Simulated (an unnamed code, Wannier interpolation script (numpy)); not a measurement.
# Strain and the Hall conductivities of SiOs, part 2 of 2

Aim: follow the Hall conductivities of SiOs as the cell is strained.

unnamed code; LDA, plane waves, spinors with spin–orbit coupling; Wannier interpolation.

So far, spin Hall conductivity: step 4 (interpolation on dense meshes) -301; step 7 (Berry-phase sums) -195.

## 8. SCF on spinors, the unnamed code

Level of this step: LDA plane-wave DFT on spinors with spin-orbit coupling, PAW potentials (unnamed code).

The cell is changed (volume strain +0.060, counted from the unstrained cell), and the chain is run anew.

The cell differs from the one that the last finished run ended in (a 2.827 → 2.995 Å, b 2.827 → 2.995 Å, c 3.173 → 2.995 Å).

input.yaml reads:

```yaml
crystal:
  lattice:
    - [2.99540733, 0.0, 0.0]
    - [0.0, 2.99540733, 0.0]
    - [0.0, 0.0, 2.99540733]
  atoms:
    - { symbol: Si, position: [0.5, 0.5, 0.5] }
    - { symbol: Os, position: [0.0, 0.0, 0.0] }
kpoints:
  mp_grid: { grid: [7, 7, 7] }
  band_path:
    path:
      - [0.0, 0.0, 0.0]
      - [0.0, 0.5, 0.0]
      - [0.5, 0.5, 0.0]
      - [0.0, 0.0, 0.0]
      - [0.5, 0.5, 0.5]
      - [0.0, 0.5, 0.0]
    npoints: 15
scf:
  occupations: { method: fermi_dirac, width: 0.05 }
  n_extra_bands: 16
  max_iter: 120
hamiltonian:
  xc: lda
magnetization:
  noncollinear: true
  spin_orbit: true
output:
  write_bands: true
  eigenvalues: true
checkpoint:
  write: ck
```

Launch:

```
> dft run input.yaml --threads 2 --pin off --max-ram 5120MiB --backend cpu --events-out ev --progress --plain --runs-dir out
```

Numbers of over 12 decimals in the logs are rounded to 6 here.

The program printed:

```text
[...]
Crystal: 2 atoms, lattice volume = 26.876 Å³
Basis set: ecut = 420 eV, 515 PW (Γ)
Bands: 36, of which v1, the nominal top of the filled ones, is band 20 counted from 1 (19 counted from 0)
Symmetry: 48 space group operations + 48 with time reversal
[...]
k-points: 20 of 343
Projection manifold: j_resolved (fully-relativistic pseudo-atomic orbitals)
[...]
k-point 0: bands = [... 16 lower, 18.3713, 18.3713, 19.0421, 19.0421, 20.6811, 20.6811, 21.4192, 21.4192, ... 12 higher]
  k-point 1: bands = [... 16 lower, 17.8251, 17.8251, 18.7540, 18.7540, 20.0559, 20.0559, 22.0714, 22.0714, ... 12 higher]
  k-point 2: bands = [... 16 lower, 16.7206, 16.7206, 18.8627, 18.8627, 19.4886, 19.4886, 24.0599, 24.0599, ... 12 higher]
  k-point 19: bands = [... 16 lower, 18.6024, 18.6024, 19.4805, 19.4805, 19.8680, 19.8680, 22.1552, 22.1552, ... 12 higher]
[key lines of the parts left out:]
SCF converged after 7 iterations
Magnetization: |M| = 0.0000 μB,  M = (+0.0000, +0.0000, +0.0000) μB
Free energy (F): -11755.875577 eV
Fermi energy:    19.100184 eV
```

Wall time 10 s (2 threads of Arm Neoverse N1, shared host); peak memory 0.39 GiB.

Read from the output:

* Fermi energy: 19.10 eV

The run, held to time reversal, converged; its Fermi energy lies at 19.10 eV on this program's zero.

## 9. Wannier functions

The Wannier step is made anew for this run.

Trial orbitals: Si 3s, Si 3p, Os 6s, Os 6p and Os 5d (26 spinor functions). The windows are counted from the Fermi energy of the run before: outer to 44.0 eV above it, frozen to 3.0 eV.

input.yaml, the sections that differ from step 8:

```yaml
kpoints:
  mp_grid: { grid: [7, 7, 7] }
checkpoint:
  read: ck
output:
  wannier:
    kmesh: [5, 5, 5]
    projections:
      - { species: Si, l: s, shell: 3 }
      - { species: Si, l: p, shell: 3 }
      - { species: Os, l: s, shell: 6 }
      - { species: Os, l: p, shell: 6 }
      - { species: Os, l: d, shell: 5 }
    seedname: w
    disentanglement:
      window: [5.43, 63.12]
      frozen_window: [5.43, 22.1]
      conv_tol: 1.0e-07
      mix: 0.5
    minimise: true
    conv_tol: 1.0e-05
    max_iter: 1500
    write_tb: true
# crystal, scf, hamiltonian, magnetization: as in step 8
```

The program printed:

```text
[...]
Crystal: 2 atoms, lattice volume = 26.876 Å³
Basis set: ecut = 420 eV, 515 PW (Γ)
Bands: 36, of which v1, the nominal top of the filled ones, is band 20 counted from 1 (19 counted from 0)
Symmetry: 48 space group operations + 48 with time reversal
[...]
k-points: 20 of 343
Projection manifold: j_resolved (fully-relativistic pseudo-atomic orbitals)
[...]
k-point 2: bands = [... 16 lower, 16.7206, 16.7206, 18.8626, 18.8626, 19.4886, 19.4886, 24.0599, 24.0599, ... 12 higher]
  k-point 19: bands = [... 16 lower, 18.6024, 18.6024, 19.4805, 19.4805, 19.8680, 19.8680, 22.1552, 22.1552, ... 12 higher]
Wannier search: line search 1 of at most 1500: gauge-dependent spread (as the search counts it) 14.5248342 Å², largest recent change 5.7e0 Å² and fall left 8.4e-2 Å² against conv_tol 1.0e-5 Å², 0 stops escaped
[key lines of the parts left out:]
SCF converged after 3 iterations
Magnetization: |M| = 0.0000 μB,  M = (+0.0000, +0.0000, +0.0000) μB
Free energy (F): -11755.875577 eV
Fermi energy:    19.100168 eV
```

The job ended after 39 s (2 threads; peak memory 0.65 GiB).

Numbers from this step:

```yaml
gauge_invariant_spread: 21.13 Å²
total_spread: 27.12 Å²
line_searches_of_the_spread: 84
subspace_iterations: 125
mean_miss_of_frozen_states_between_mesh_points: 0.01620 eV
```

## 10. Berry-phase sums

The script again builds its own model from the overlaps and sums it.

berry.in reads:

```
seed = w
model = projections
fermi_energy = 19.10018
temperature = 100
threads = 2
electrons = 12
meshes = 25 25 25  55 55 55  85 85 85
reduce_mesh = true
outer_window = 5.43 62.24
frozen_window = 5.43 22.10
subspace_iterations = 15
spread_steps = 150
start = atomic
broadening = 0.05
bands_file = bands.tsv
path = 0 0 0  0 0.5 0  0.5 0.5 0  0 0 0  0.5 0.5 0.5  0 0.5 0
check_window = 1.5
```

Launch:

```
> python berry.py berry.in
```

The program printed:

```text
Wannier interpolation of Berry-phase quantities

 bands 76, functions 26, k-points 125 (5 5 5), neighbours 6
 states in the outer window: 60 to 66; frozen: 12 to 18
 subspace: Omega_I = 20.8602 A^2 after 15 iterations; least singular value of the projections 1.16e-01; spread descent 150 steps; share on the trial orbitals 0.9840
 total spread 27.2359 A^2
   n      centre (A)                     spread (A^2)
   1    1.7752    1.8171    1.7287     0.9198
   2    1.8409    1.7104    1.7603     0.9204
   3    1.5573    1.5449    1.0185     0.9196
   4    1.5548    1.6107    1.0298     0.9193
   5    1.0329    1.5740    1.6075     0.9190
   6    1.0635    1.6447    1.6443     0.9202
[...]
sums are averaged over 96 operations of the point group (48 with time reversal)
 Fermi level of the model for 12 electrons at 100 K: 19.1399 eV (+40 meV from the typed one)

 bands on the path within 1.5 eV of the Fermi level: miss against the run's own, r.m.s. 46.2 meV, largest 259 meV (544 levels)
 model ready after 30 s

 anomalous Hall conductivity at the Fermi level (S/cm)
   mesh            T = 0: yz          zx          xy    |  T: yz          zx          xy       seconds   points summed
   25   25   25          0.0         0.0         0.0  |         0.0         0.0         0.0      18.9     15625
   55   55   55          0.0         0.0         0.0  |         0.0         0.0         0.0       8.9      7000
   85   85   85          0.0         0.0         0.0  |         0.0         0.0         0.0      25.4     20625
 mesh 25 25 25: spin Hall z:xy x:yz y:zx    -260.5    -260.5    -260.5; orbital    2197.2    2197.2    2197.2; Nernst   0.000   0.000   0.000
 mesh 55 55 55: spin Hall z:xy x:yz y:zx    -237.2    -237.2    -237.2; orbital    2190.7    2190.7    2190.7; Nernst   0.000   0.000   0.000
 mesh 85 85 85: spin Hall z:xy x:yz y:zx    -240.8    -240.8    -240.8; orbital    2177.1    2177.1    2177.1; Nernst   0.000   0.000   0.000
 largest part removed by the averaging on the shifted mesh 25 25 25 (noise of model and mesh): ahc 7, shc 35, ohc 66

 at the Fermi level, T = 100 K: states below 12.001, density of states 0.324 /eV a cell
[...]
plasma energies xx yy zz (eV):    5.029    5.029    5.029
[...]
spin Hall conductivity ((hbar/e) S/cm); rows current, columns field
   x         0.0        0.0        0.0
             0.0        0.0     -240.8
             0.0      240.8        0.0
   y         0.0        0.0      240.8
             0.0        0.0        0.0
          -240.8        0.0        0.0
   z         0.0     -240.8        0.0
           240.8        0.0        0.0
             0.0        0.0        0.0
 orbital (atom-centred) Hall conductivity ((hbar/e) S/cm); rows current, columns field
   x         0.0        0.0        0.0
             0.0        0.0     2177.1
             0.0    -2177.1        0.0
   y         0.0        0.0    -2177.1
             0.0        0.0        0.0
          2177.1        0.0        0.0
   z         0.0     2177.1        0.0
         -2177.1        0.0        0.0
             0.0        0.0        0.0
[...]
done after 84 s
```

Wall time 84 s (2 threads); peak memory 0.38 GiB; 2.4 min of CPU time.

Counting electrons on the dense mesh moves the Fermi energy by +40 meV from the typed one; the mesh and smearing of the self-consistent run and the miss of the model all enter. All sums of the script use the moved value.

The model follows the run's bands within 1.5 eV of the Fermi energy to 46 meV r.m.s. and 259 meV at worst, inside the 50 and 400 meV that were set as limits.

On the meshes from coarse to fine the spin Hall component z:xy at 100 K reads -260, -237 and -241 (hbar/e) S/cm. The last step changes it by about 1 %, so at the Fermi energy the sum has settled for this model.

## 11. The runs together

| run | spin Hall conductivity ((hbar/e) S/cm) | miss along the path near the Fermi energy, r.m.s. (eV) | core-minutes |
| --- | --- | --- | --- |
| unstrained | -301 | 0.0490 | 3.6 |
| axial strain +0.080 | -195 | 0.0213 | 4.5 |
| volume strain +0.060 | -241 | 0.0462 | 4.4 |

The runs together, line z:xy. The spin Hall conductivity, z:xy by shift of the Fermi energy, zero at the neutral filling; values in (hbar/e) S/cm:

| shift of the Fermi energy (eV) | unstrained | axial strain +0.080 | volume strain +0.060 |
| --- | --- | --- | --- |
| -1.50 | 250 | -15.9 | 149 |
| -1.35 | 237 | 98.8 | 243 |
| -1.20 | 108 | 119 | 99.7 |
| -1.05 | 44.9 | 53.9 | 63.6 |
| -0.95 | 66.1 | 11.6 | 62.9 |
| -0.80 | 73.6 | -69.7 | 96.7 |
| -0.65 | -15.5 | -141 | 77.2 |
| -0.50 | -73.9 | -224 | 52.4 |
| -0.35 | -177 | -295 | -72.3 |
| -0.20 | -360 | -357 | -309 |
| -0.05 | -328 | -379 | -285 |
| 0.00 | -301 | -195 | -241 |
| 0.05 | -233 | 23.4 | -103 |
| 0.20 | -69.8 | 332 | -17.7 |
| 0.35 | -65.2 | 117 | -14.7 |
| 0.50 | -68 | 66.2 | -23.7 |
| 0.65 | -79.2 | 115 | -32.7 |
| 0.80 | -86.9 | 149 | -38.2 |
| 0.95 | -91.4 | 115 | -29.5 |
| 1.05 | -89 | 75.9 | -10.6 |
| 1.20 | -70.7 | 39.6 | 53.7 |
| 1.35 | -16.1 | 9.2 | 179 |
| 1.50 | 79.3 | -12.4 | 423 |

The three components z:xy, x:yz and y:zx, in (ħ/e) S/cm:

| run | z:xy | x:yz | y:zx |
| --- | --- | --- | --- |
| unstrained | -301 | -301 | -301 |
| axial strain +0.080 | -195 | 66 | 145 |
| volume strain +0.060 | -241 | -241 | -241 |

## 12. Summary of results

| Property | Result |
| --- | --- |
| spin Hall conductivity z:xy, unstrained | -301 (hbar/e) S/cm |
| spin Hall conductivity z:xy, axial strain +0.080 | -195 (hbar/e) S/cm |
| spin Hall conductivity z:xy, volume strain +0.060 | -241 (hbar/e) S/cm |

**Reading.** The component that moves most, y:zx, spans -301 to 145 (ħ/e) S/cm over the 3 runs whose values stand, and z:xy spans -301 to -195. Atoms moved with the cell and were not relaxed. The key l_leaves_out is set in some of the runs alone, so the orbital Hall values in their logs rest on different operators. Some of the Wannier steps also ran the program's own minimisation, which adds to their cost and isn't used in the sums. Axial strain changes the main axis by the stated share at fixed volume. Only the intrinsic part is computed; wherever there are carriers, scattering adds side-jump and skew parts of either sign. The cell comes from a database of computed structures and need not be a phase that has been made.

[Logs and program files are shortened in this print: banners, set-up blocks, solver, clock and traceback lines can be left out without a mark of their own.]

[Logs are printed without paths, hosts, clocks, repeated set-up lines and the standing remarks that a program may print on its own settings, such as how far it seeks lower states.]

[Hosts, paths, dates, database ids (printed as entryN), source tags and the programs' standing remarks are cut or masked in the printed files.]

[Where a cell is said to come from a database of computed structures, the database is the Materials Project.]

[Lattice constants of own cells that a recipe calls measured were typed without a cited source.]
